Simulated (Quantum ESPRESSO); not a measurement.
Computed results, one entry a study.

### Dielectric function and optical constants of PbO (Litharge)

Symmetry: P4/nmm, No. 129, tetragonal system. The conventional cell has a = 3.990 Å, b = 3.990 Å, c = 5.010 Å, α = 90.00°, β = 90.00°, γ = 90.00°. Pb has 4 O at 2.33 Å nearest. O has 4 Pb at 2.33 Å nearest. Farther neighbours and most contacts between anions are not listed.

```
Pb O
1.0
     3.99000    0.00000    0.00000
     0.00000    3.99000    0.00000
     0.00000    0.00000    5.01000
Pb O
2 2
Cartesian
  1.9950 0.0000 3.8076
  0.0000 1.9950 1.2024
  1.9950 1.9950 0.0000
  0.0000 0.0000 0.0000
```

```yaml
method: DFT, PBE, plane waves with norm-conserving potentials (PseudoDojo), scalar-relativistic, independent-particle optical response without local fields and without the non-local commutator (and 2 further levels or steps)
program: Quantum ESPRESSO 7.5
settings_of_one_run: response mesh 8×8×6, line width 0.2 eV, cutoff 90 Ry
cost: 4 runs, 9.1 min in all on 4 MPI ranks of Arm Neoverse V2, shared host (the runs of this entry)
notes: The database entry behind the starting cell differs from later determinations by our own check (an axis about 0.4 % long against later determinations). Excitons and phonon-assisted transitions are missing, and so are local fields; PBE gaps are as a rule too small, which pulls the onset down and ε∞ up, while the missing spin-orbit coupling works the other way with such heavy atoms. epsilon.x leaves out the commutator of the non-local potential, so its intensities are off, as a rule too high.
electronic_dielectric_constant_eps_infinity_mean_over_x_y_and_z_by_symmetry_where_fewer_were_run_independent_particles: 6.54
main_peak_of_im_epsilon_first_axis: 4.01 eV
```

At this level (PBE, independent particles) PbO has a mean ε∞ = 6.54 and n = 2.61 at 1550 nm (E ∥ x), and Im ε peaks at 4.0 eV (E ∥ x). Distinct maxima of Im ε, read by a parabola through the highest points, lie at 4.01 eV (14), 4.50 eV (12), 5.51 eV (5.9) and 6.65 eV (5.5) for E ∥ x or y.

[Machine, clock, banner and «Message from routine» lines are left out of the logs.]

[Logs are printed without paths, hosts, clocks, repeated set-up lines and the standing remarks that a program may print on its own settings, such as how far it seeks lower states.]

[Hosts, paths, dates, database ids (printed as entryN), source tags and the programs' standing remarks are cut or masked in the printed files.]
